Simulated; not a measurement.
# ZnO (P6_3mc): V_O, q = −1

How does the lattice of ZnO (P6_3mc) respond to V_O at charge −1, and which states lie at the filling edge? The model is a cell of 72 host atoms with 1 O taken out.

Main program and level: unnamed code; plane-wave PAW DFT, r2SCAN and PBEsol; relaxation and single points of a defect supercell at fixed charge in a uniform background.

**1. The structure**

The cell holds 71 atoms: 36 Zn and 35 O. Cell: a = 9.705 Å, b = 9.705 Å, c = 10.424 Å, α = 90.0°, β = 90.0°, γ = 120.0°. It derives from ZnO (space group P6_3mc). Nearest the centre at fractional (0.556, 0.444, 0.440): Zn30 at 1.97 Å, Zn61 at 1.97 Å, Zn37 at 1.97 Å, Zn33 at 1.98 Å, O59 at 3.21 Å, O28 at 3.21 Å, O35 at 3.21 Å, O32 at 3.21 Å. The cell carries charge −1.

The host's dielectric constants go in as inputs: (5.30, 5.30, 5.34) for the electrons alone, (10.07, 10.07, 10.93) with the ions, from a response run on this crystal (DFPT, PBEsol) at that run's own cell.

The cell's shortest repeat is 9.7 Å.

The run is spin-polarised, with the moment locked to 1 μB.

**2. Geometry, r2SCAN**

Random displacements of about 0.05 Å break the site symmetry at the start, so that the relaxation can reach a distorted minimum if there is one. Forces are taken at one point at (¼, ¼, ¼). The cell holds 1 electron more than the neutral one, with a uniform background that keeps it neutral on the whole. The electron count is odd, so at least one spin is unpaired; this run locks the moment at 1 μB.

Input file qm1_M1.relax/input.yaml:

```yaml
crystal:
  lattice:
    - [9.70468648, 0.0, 0.0]
    - [-4.85234324, 8.40450503, 0.0]
    - [0.0, 0.0, 10.424417]
  atoms:
    - { symbol: Zn, position: [0.22222222, 0.11111111, 0.25020876] }
    - { symbol: Zn, position: [0.11111111, 0.22222222, 0.00020876] }
    - { symbol: O, position: [0.22222222, 0.11111111, 0.43994624] }
    - { symbol: O, position: [0.11111111, 0.22222222, 0.18994624] }
    - { symbol: Zn, position: [0.22222222, 0.11111111, 0.75020876] }
    - { symbol: Zn, position: [0.11111111, 0.22222222, 0.50020876] }
    - { symbol: O, position: [0.22222222, 0.11111111, 0.93994624] }
    - { symbol: O, position: [0.11111111, 0.22222222, 0.68994624] }
    - { symbol: Zn, position: [0.22222222, 0.44444444, 0.25020876] }
    - { symbol: Zn, position: [0.11111111, 0.55555556, 0.00020876] }
    - { symbol: O, position: [0.22222222, 0.44444444, 0.43994624] }
    - { symbol: O, position: [0.11111111, 0.55555556, 0.18994624] }
    - { symbol: Zn, position: [0.22222222, 0.44444444, 0.75020876] }
    - { symbol: Zn, position: [0.11111111, 0.55555556, 0.50020876] }
    - { symbol: O, position: [0.22222222, 0.44444444, 0.93994624] }
    - { symbol: O, position: [0.11111111, 0.55555556, 0.68994624] }
    - { symbol: Zn, position: [0.22222222, 0.77777778, 0.25020876] }
    - { symbol: Zn, position: [0.11111111, 0.88888889, 0.00020876] }
    - { symbol: O, position: [0.22222222, 0.77777778, 0.43994624] }
    - { symbol: O, position: [0.11111111, 0.88888889, 0.18994624] }
    - { symbol: Zn, position: [0.22222222, 0.77777778, 0.75020876] }
    - { symbol: Zn, position: [0.11111111, 0.88888889, 0.50020876] }
    - { symbol: O, position: [0.22222222, 0.77777778, 0.93994624] }
    - { symbol: O, position: [0.11111111, 0.88888889, 0.68994624] }
    - { symbol: Zn, position: [0.55555556, 0.11111111, 0.25020876] }
    - { symbol: Zn, position: [0.44444444, 0.22222222, 0.00020876] }
    - { symbol: O, position: [0.55555556, 0.11111111, 0.43994624] }
    - { symbol: O, position: [0.44444444, 0.22222222, 0.18994624] }
    - { symbol: Zn, position: [0.55555556, 0.11111111, 0.75020876] }
    - { symbol: Zn, position: [0.44444444, 0.22222222, 0.50020876] }
    - { symbol: O, position: [0.55555556, 0.11111111, 0.93994624] }
    - { symbol: O, position: [0.44444444, 0.22222222, 0.68994624] }
    - { symbol: Zn, position: [0.55555556, 0.44444444, 0.25020876] }
    - { symbol: Zn, position: [0.44444444, 0.55555556, 0.00020876] }
    - { symbol: O, position: [0.44444444, 0.55555556, 0.18994624] }
    - { symbol: Zn, position: [0.55555556, 0.44444444, 0.75020876] }
    - { symbol: Zn, position: [0.44444444, 0.55555556, 0.50020876] }
    - { symbol: O, position: [0.55555556, 0.44444444, 0.93994624] }
    - { symbol: O, position: [0.44444444, 0.55555556, 0.68994624] }
    - { symbol: Zn, position: [0.55555556, 0.77777778, 0.25020876] }
    - { symbol: Zn, position: [0.44444444, 0.88888889, 0.00020876] }
    - { symbol: O, position: [0.55555556, 0.77777778, 0.43994624] }
    - { symbol: O, position: [0.44444444, 0.88888889, 0.18994624] }
    - { symbol: Zn, position: [0.55555556, 0.77777778, 0.75020876] }
    - { symbol: Zn, position: [0.44444444, 0.88888889, 0.50020876] }
    - { symbol: O, position: [0.55555556, 0.77777778, 0.93994624] }
    - { symbol: O, position: [0.44444444, 0.88888889, 0.68994624] }
    - { symbol: Zn, position: [0.88888889, 0.11111111, 0.25020876] }
    - { symbol: Zn, position: [0.77777778, 0.22222222, 0.00020876] }
    - { symbol: O, position: [0.88888889, 0.11111111, 0.43994624] }
    - { symbol: O, position: [0.77777778, 0.22222222, 0.18994624] }
    - { symbol: Zn, position: [0.88888889, 0.11111111, 0.75020876] }
    - { symbol: Zn, position: [0.77777778, 0.22222222, 0.50020876] }
    - { symbol: O, position: [0.88888889, 0.11111111, 0.93994624] }
    - { symbol: O, position: [0.77777778, 0.22222222, 0.68994624] }
    - { symbol: Zn, position: [0.88888889, 0.44444444, 0.25020876] }
    - { symbol: Zn, position: [0.77777778, 0.55555556, 0.00020876] }
    - { symbol: O, position: [0.88888889, 0.44444444, 0.43994624] }
    - { symbol: O, position: [0.77777778, 0.55555556, 0.18994624] }
    - { symbol: Zn, position: [0.88888889, 0.44444444, 0.75020876] }
    - { symbol: Zn, position: [0.77777778, 0.55555556, 0.50020876] }
    - { symbol: O, position: [0.88888889, 0.44444444, 0.93994624] }
    - { symbol: O, position: [0.77777778, 0.55555556, 0.68994624] }
    - { symbol: Zn, position: [0.88888889, 0.77777778, 0.25020876] }
    - { symbol: Zn, position: [0.77777778, 0.88888889, 0.00020876] }
    - { symbol: O, position: [0.88888889, 0.77777778, 0.43994624] }
    - { symbol: O, position: [0.77777778, 0.88888889, 0.18994624] }
    - { symbol: Zn, position: [0.88888889, 0.77777778, 0.75020876] }
    - { symbol: Zn, position: [0.77777778, 0.88888889, 0.50020876] }
    - { symbol: O, position: [0.88888889, 0.77777778, 0.93994624] }
    - { symbol: O, position: [0.77777778, 0.88888889, 0.68994624] }
  host:
    repeats: [3, 3, 2]
    atoms:
      - { symbol: Zn, position: [0.66666667, 0.33333333, 0.50041752] }
      - { symbol: Zn, position: [0.33333333, 0.66666667, 0.00041752] }
      - { symbol: O, position: [0.66666667, 0.33333333, 0.87989248] }
      - { symbol: O, position: [0.33333333, 0.66666667, 0.37989248] }
total_charge: -1
basis:
  ecutwfc: 500
  xc_grid: 2
hamiltonian:
  xc: r2scan
  pseudopotentials: { kind: paw, paw: { folder: soft_1 } }
kpoints:
  mp_grid: { grid: [1, 1, 1], shift: [0.25, 0.25, 0.25] }
magnetization:
  spin_polarized: true
  initial_magnetization: 1
  spin_locking: { lock_magnetization: hard }
scf:
  occupations: { method: fixed }
  max_iter: 60
output:
  forces: true
  charged_corrections:
    epsilon: [5.3, 5.3, 5.34]
    static_epsilon: [10.07, 10.07, 10.93]
    defect_position: [0.555556, 0.444444, 0.439946]
relax:
  f_tol: 0.02
  max_steps: 80
  random_displacement: { amplitude: 0.05, seed: 7508 }
checkpoint:
  write: "../qm1_M1.relax.run"
  compress: false
  write_wavefunctions: true
  write_every: 100000
```

Run with:

```sh
> dft run input.yaml --threads 4 --pin off --max-ram 15073MiB --backend cpu --events-out ev --progress --plain --runs-dir out
```

Numbers of over 12 decimals in the logs are rounded to 6 here.

The log of the run:

```text
[... repeated set-up lines and file paths are left out, and long positions are rounded to six places ...]
Warning: This run holds its total moment fixed (magnetization.spin_locking.lock_magnetization: hard) and mixes its density by anderson or broyden (scf.mixing.algorithm, typed or taken by auto). [...]
Engine: dft, aarch64-unknown-linux-gnu
Pseudopotentials: kind: paw
Pseudopotential: Zn, paw, valence charge 12, recommended cutoff 500 eV (meta_gga), soft_1/Zn.paw
Pseudopotential: O, paw, valence charge 6, recommended cutoff 500 eV (meta_gga), soft_1/O.paw
Functional definition: r2SCAN
  parameter k0 = 0.174
  parameter k1 = 0.065
  parameter a1 = 4.9479
  exchange = r2scan_x(k0 = k0, k1 = k1, a1 = a1)
  correlation = r2scan_c
Crystal: 71 atoms, lattice volume = 850.248 Å³
Basis set: ecut = 500 eV, 21561 PW (Γ), exchange–correlation on 144×144×160 points (8 copies of the dense FFT grid, shifted against one another)
Bands: 393, of which v1, the nominal top of the filled ones, is band 322 counted from 1 (321 counted from 0)
Symmetry: 1 space group operations
k-points: 1
Non-local potential: Zn, projectors of the file, l = 0: 2, l = 1: 2, l = 2: 3, l = 3: 1
Non-local potential: O, projectors of the file, l = 0: 2, l = 1: 2, l = 2: 1
PAW form: soft (Blöchl's): semilocal exchange-correlation on the pseudo side does not see the compensation charge
PAW frozen core: Zn, regenerated for the run's functional (the file was generated under x = pbe(κ = 0.804, μ = 0.219515), c = pbe(β = 0.066725))
PAW frozen core: O, regenerated for the run's functional (the file was generated under x = pbe(κ = 0.804, μ = 0.219515), c = pbe(β = 0.066725))
PAW one-centre angular grid: Zn, 590 points (default); XC on 160 Gauss nodes
PAW one-centre angular grid: O, 302 points (default); XC on 160 Gauss nodes
Initial density: superposition of atomic densities (chi_scale 0.1, normalization cell, long waves kept (reshape's long-wave potential 0.40 eV rms))
Starting moments: Σ|m| = 1 μB on 71 of 71 sites
Initial wavefunctions: pseudopotential atomic-orbital guess
Functional: x = r2scan, c = r2scan; τ floored in thin density (d = 2e-4 eV/Å³)
SCF iter   1: F=—  HF=-139651.201796 eV  |F-HF|=—  |Δ(HF+E_count)|=         —  Δρ=5.89e-2 (↑5.65e-2 ↓5.89e-2)  dr2=6.13e1  dr2_τ=3.45e-1  dr2_m=1.81e-2  M=1.000 μB ∫|m|=1.002 μB  β_m=1.20  ethr=3.10e-3  ⟨swp⟩=5.0  Hψ=2878  notcnv=0  defer=138
preconditioner: auto → Resta (q_TF=auto, 2.604 Å⁻¹)  ε∞=5.8  [insulator: Δε(μ)=0.485 eV  Ē_g=14.670 eV  n_scr=242 (ndim 8)  ℏωp=32.3 eV  f_vac=0.000  ε∞_Penn≈5.8]
spin=Collinear: Resta preconditioning applied to the charge; magnetization (m = ρ↑ − ρ↓) channel mixes plain (no charge-response kernel on spin).
SCF iter   2: F=—  HF=-139638.952024 eV  |F-HF|=—  |Δ(HF+E_count)|=    1.22e1  Δρ=3.05e-2 (↑3.05e-2 ↓3.03e-2)  dr2=2.00e1  dr2_τ=8.38e-2  dr2_m=7.85e-4  M=1.000 μB ∫|m|=1.050 μB  β_m=1.20  ethr=3.10e-3  ⟨swp⟩=2.0  Hψ=1444  notcnv=0  defer=132  κ⁻¹=1.0e0(r=1)
SCF iter   3: F=—  HF=-139637.024182 eV  |F-HF|=—  |Δ(HF+E_count)|=    1.93e0  Δρ=8.57e-3 (↑8.44e-3 ↓8.57e-3)  dr2=2.76e0  dr2_τ=1.35e-2  dr2_m=1.58e-3  M=1.000 μB ∫|m|=1.076 μB  β_m=1.20  ethr=3.10e-3  ⟨swp⟩=2.5  Hψ=1210  notcnv=0  defer=138  κ⁻¹=1.7e-2(r=2)
SCF iter   4: F=—  HF=-139636.641017 eV  |F-HF|=—  |Δ(HF+E_count)|=   3.83e-1  Δρ=3.98e-3 (↑3.68e-3 ↓3.98e-3)  dr2=3.98e-1  dr2_τ=4.63e-3  dr2_m=2.73e-3  M=1.000 μB ∫|m|=1.061 μB  β_m=1.20  ethr=4.29e-4  ⟨swp⟩=2.5  Hψ=1338  notcnv=0  defer=139  κ⁻¹=7.4e-3(r=3)
SCF iter   5: F=—  HF=-139636.890322 eV  |F-HF|=—  |Δ(HF+E_count)|=   2.49e-1  Δρ=3.53e-3 (↑3.53e-3 ↓3.38e-3)  dr2=1.85e-1  dr2_τ=1.21e-3  dr2_m=1.20e-4  M=1.000 μB ∫|m|=1.062 μB  β_m=1.20  ethr=6.20e-5  ⟨swp⟩=2.5  Hψ=1336  notcnv=0  defer=139  κ⁻¹=7.7e-4(r=4)
SCF iter   6: F=—  HF=-139636.951257 eV  |F-HF|=—  |Δ(HF+E_count)|=   6.09e-2  Δρ=9.75e-4 (↑6.53e-4 ↓9.75e-4)  dr2=1.82e-2  dr2_τ=1.67e-4  dr2_m=6.61e-4  M=1.000 μB ∫|m|=1.062 μB  β_m=1.20  ethr=2.87e-5  ⟨swp⟩=4.0  Hψ=1305  notcnv=0  defer=139  κ⁻¹=3.2e-4(r=5)
SCF iter   7: F=—  HF=-139636.934808 eV  |F-HF|=—  |Δ(HF+E_count)|=   1.64e-2  Δρ=4.70e-4 (↑4.58e-4 ↓4.70e-4)  dr2=3.27e-3  dr2_τ=3.35e-5  dr2_m=1.85e-5  M=1.000 μB ∫|m|=1.061 μB  β_m=1.20  ethr=2.83e-6  ⟨swp⟩=2.0  Hψ=1021  notcnv=0  defer=139  κ⁻¹=4.8e-5(r=6)
SCF iter   8: F=—  HF=-139636.943261 eV  |F-HF|=—  |Δ(HF+E_count)|=   8.45e-3  Δρ=3.36e-4 (↑3.36e-4 ↓3.22e-4)  dr2=1.14e-3  dr2_τ=1.09e-5  dr2_m=4.47e-6  M=1.000 μB ∫|m|=1.061 μB  β_m=1.20  ethr=5.09e-7  ⟨swp⟩=2.0  Hψ=1363  notcnv=0  defer=139  κ⁻¹=1.2e-5(r=7)
SCF iter   9: F=—  HF=-139636.950914 eV  |F-HF|=—  |Δ(HF+E_count)|=   7.65e-3  Δρ=2.55e-4 (↑2.55e-4 ↓2.45e-4)  dr2=1.02e-3  dr2_τ=2.74e-6  dr2_m=5.77e-7  M=1.000 μB ∫|m|=1.061 μB  β_m=1.20  ethr=1.77e-7  ⟨swp⟩=2.0  Hψ=1301  notcnv=0  defer=139  κ⁻¹=1.6e-6(r=8)
SCF iter  10: F=—  HF=-139636.950503 eV  |F-HF|=—  |Δ(HF+E_count)|=   4.11e-4  Δρ=1.07e-4 (↑1.06e-4 ↓1.07e-4)  dr2=2.51e-4  dr2_τ=1.00e-6  dr2_m=3.84e-8  M=1.000 μB ∫|m|=1.061 μB  β_m=1.20  ethr=1.59e-7  ⟨swp⟩=2.0  Hψ=656  notcnv=0  defer=139  κ⁻¹=5.5e-7(r=8)
[...]
relax step   6: F+E_penalty+E_count = -139638.47344387 eV  Δ(F+E_penalty+E_count) = -2.165e-3 eV  max|allowed force component| = 4.067e-3 eV/Å  Δτ_max = 0.0122 Å  (9 SCF iters, accepted)
NSCF: frozen V_eff on 1 k-points
the band table was solved once a step of the walk had ended and its energy, with any forces and stress, was formed, with the checks that follow a solve (3028 applications of the Hamiltonian). They found nothing against the state; [...]
iter 1 solved again at ethr=3.57e-12 eV; its pass at ethr=3.10e-3 eV (dr2=2.30e-8 eV) is discarded
SCF iter   1: F=—  HF=-139638.473444 eV  |F-HF|=—  |Δ(HF+E_count)|=         —  Δρ=1.15e-6 (↑1.12e-6 ↓1.15e-6)  dr2=2.30e-8  dr2_τ=2.17e-10  dr2_m=6.82e-11  M=1.000 μB ∫|m|=1.062 μB  β_m=1.20  ethr=3.57e-12  ⟨swp⟩=3.0  Hψ=2907  notcnv=0
SCF iter   2: F=-139638.473444 eV  HF=-139638.473444 eV  |F-HF|=1.79e-8  |Δ(HF+E_count)|=   1.74e-8  Δρ=8.63e-7 (↑8.63e-7 ↓8.58e-7)  dr2=1.44e-8  dr2_τ=1.24e-10  dr2_m=4.09e-12  M=1.000 μB ∫|m|=1.062 μB  ethr=3.57e-12  ⟨swp⟩=2.0  Hψ=1437  notcnv=0
SCF 7 converged in 2 iterations: F = -139638.473444 eV  dr2 = 1.44e-8
NSCF: frozen V_eff on 1 k-points
the band table was solved once a step of the walk had ended and its energy, with any forces and stress, was formed, with the checks that follow a solve (2209 applications of the Hamiltonian). They found nothing against the state; [...]
SCF converged after 2 iterations
Stability not checked: this state was not tested for a lower state beside it, because the mixer in use, unlike msr1, does not test its closes by its own steps (another_mixer; see scf.mixing.algorithm and scf.lower_state_search)
Magnetization: 1.0000 μB (322.0000 up, 321.0000 down)
Absolute magnetization: 1.0766 μB (∫|ρ↑−ρ↓|, with the PAW one-centre terms)
Spin contamination: 0.0005 ħ² per cell (⟨S²⟩ above its minimum at these occupations)
Per-site moments (μB) at R_I (Å): [(0.00244542, 0.815327), (0.00200341, 0.814065), (0.00745103, 0.813872), [... 68 left out ...]
Free energy (F): -139638.473444 eV
Harris-Foulkes:  -139638.473444 eV  (|F-HF|=1.79e-8)
Internal energy: -139638.473444 eV  (E = F + TS)
E sigma→0 (E₀):  -139638.473444 eV
Fermi energy:    9.359778 (↑ 9.359778, ↓ 6.940025) eV
--- Per-component energies (eV) ---
  E_band       = 802.000525
  E_kinetic    = 11172.867207
  E_local      = -79777.307964  (includes V_loc(G=0)·N_el)
  E_nonlocal   = 31752.695430
  E_hartree    = 30070.206672
  E_xc         = -4980.430645
  E_vxc        = -5393.639087  (∫ρ·V_xc dr)
  E_paw        = -74834.587653  (= ΣΔE_a)
  E_vpaw       = -17410.595563  (= ΣTr[D̂ρ^β])
  E_aug_tail   = 0.011704  (compensation charges beyond the density's cutoff)
  E_vtau       = 317.557083  (kinetic-family band-sum trace: ∫τ·v_τ [+ j·A + Jᵃ·Aᵃ] dr)
  E_ewald      = -53034.236049
  E_core_change = -7.692147  (= ΣΔE_core)
  E_smearing   = -0.000000  (= −TS)
  E_closure    = -0.000000  (closes the sum)
  E_deformation_potential = -14.012829  (in the stress; not in F)
  Σ components = -139638.473444   (vs F -139638.473444, Δ=0.00e0)
--- Forces (eV/Å), atoms counted from 1 ---
  atom   1  Zn    -0.00005386    -0.00016140    -0.00139728
  atom   2  Zn    -0.00024559    -0.00018985     0.00053027
  [... 25 atoms left out ...]
  atom  28  O      0.00031450     0.00002745     0.00033928
  [... 1 atom left out ...]
  atom  30  Zn    -0.00007235    -0.00029648     0.00060186
  [... 1 atom left out ...]
  atom  32  O     -0.00065129    -0.00102898     0.00277794
  atom  33  Zn     0.00036113    -0.00052111    -0.00084814
  [... 1 atom left out ...]
  atom  35  O     -0.00108686     0.00126886     0.00079984
  [... 1 atom left out ...]
  atom  37  Zn     0.00408048    -0.00323432     0.00055200
  [... 1 atom left out ...]
  atom  39  O     -0.00316900     0.00304212     0.00219211
  [... 19 atoms left out ...]
  atom  59  O      0.00012425     0.00033159    -0.00127372
  [... 1 atom left out ...]
  atom  61  Zn     0.00332093     0.00255384     0.00218902
  [... 1 atom left out ...]
  atom  63  O      0.00069335     0.00090952     0.00060156
  [... 8 atoms left out ...]
  max |Σ_I F_I| component: 2.87e-2 eV/Å
--- Charged-cell corrections in eV (Makov–Payne, q = -1.000 e, ε = [10.070, 10.070, 10.930]) ---
  F (periodic)     = -139638.473444  (uncorrected; the corrections below are reported, never added to it)
  E_corr1          = +0.209311  (monopole, q²α_M/2ε̄L, of the cell on which ε is isotropic)
  F Makov-Payne    = -139638.264133  (F + E_corr1; no measured alignment; for a localised charge, not one spread in a band: unchecked)
  no potential alignment in this run, which stands beside a crystal: run the host's input off dft write-host-input, and read the two finished runs by dft place-levels (neither reads a slab, a wire or a sheet, whose cell leaves a vacuum)
--- Band table (eV) ---
  k-point 0 ↑: bands = ["-12.1272", "-12.0108", "-11.9931", "-11.9504", [... 385 left out ...] "17.4960", "17.5866", "17.6612", "17.6820"]
  k-point 0 ↓: bands = ["-12.1061", "-11.9898", "-11.9713", "-11.9293", [... 385 left out ...] "17.5310", "17.6174", "17.6891", "17.7120"]
--- Relaxed structure (6 steps of the walk, 6 accepted, 0 SCFs on fresh bases) ---
  F+E_penalty+E_count = -139638.47344387 eV   max|allowed force component| = 4.067e-3 eV/Å
  atoms:
    - { symbol: Zn, position: [0.221540, 0.110160, 0.250515] }
    - { symbol: Zn, position: [0.111176, 0.221702, -0.001824] }
    [... 25 atoms left out ...]
    - { symbol: O, position: [0.446575, 0.227089, 0.193593] }
    [... 1 atom left out ...]
    - { symbol: Zn, position: [0.454904, 0.246049, 0.490328] }
    [... 1 atom left out ...]
    - { symbol: O, position: [0.445688, 0.225063, 0.681998] }
    - { symbol: Zn, position: [0.552763, 0.442166, 0.276353] }
    [... 1 atom left out ...]
    - { symbol: O, position: [0.446576, 0.551921, 0.194052] }
    [... 1 atom left out ...]
    - { symbol: Zn, position: [0.457130, 0.542877, 0.491878] }
    [... 1 atom left out ...]
    - { symbol: O, position: [0.445257, 0.553368, 0.683249] }
    [... 19 atoms left out ...]
    - { symbol: O, position: [0.769081, 0.550878, 0.194640] }
    [... 1 atom left out ...]
    - { symbol: Zn, position: [0.753300, 0.544668, 0.492611] }
    [... 1 atom left out ...]
    - { symbol: O, position: [0.774351, 0.553288, 0.683879] }
    [... 8 atoms left out ...]
```

Run time: 6.6 min. Hardware: 4 threads of Arm Neoverse V2, shared host; peak memory 5 GiB; 26 min of CPU time.

Relaxation path:

```tsv
step	energy less that of the first step (eV)	largest force component (eV/Å)
1	0.0000	1.2201
2	-0.9629	0.8030
3	-1.4975	0.1894
4	-1.5209	0.0530
5	-1.5210	0.0453
6	-1.5232	0.0041
```

The atoms that moved most (Å, from the sites as typed, ahead of the random displacement, the mean shift of all atoms taken out):

```tsv
atom	dx	dy	dz	length
Zn33	-0.012	-0.013	0.281	0.282
Zn37	0.188	-0.101	-0.078	0.227
Zn30	-0.010	0.206	-0.095	0.227
Zn61	-0.181	-0.086	-0.071	0.212
O59	-0.058	-0.034	0.057	0.088
O32	0.002	0.030	-0.074	0.080
O35	0.042	-0.025	0.051	0.071
O39	0.022	-0.013	-0.061	0.066
```

The largest force component ends at 0.0041 eV/Å, within the tolerance of 0.02 eV/Å. The energy fell by 1.52 eV, counted from the randomly displaced start.

The atoms nearest to the centre after the run:

```tsv
atom	distance (Å)
Zn33	1.706
Zn37	1.741
Zn30	1.748
Zn61	1.750
O59	3.124
O32	3.125
O39	3.135
O63	3.138
O35	3.143
O28	3.152
O58	3.182
O42	3.189
O66	3.190
O11	3.192
O27	3.193
```

(Continued in part 2 of 2.)

[Logs are printed without paths, hosts, clocks, repeated set-up lines and the standing remarks that a program may print on its own settings, such as how far it seeks lower states.]

[Hosts, paths, dates, database ids (printed as entryN), source tags and the programs' standing remarks are cut or masked in the printed files.]

[A defect's name tells the site on which it was built; relaxed atoms can leave that site.]

[For some hosts the program warned that the k-mesh of the response run may be too coarse for force constants and the static dielectric constant; such warnings are not shown here.]
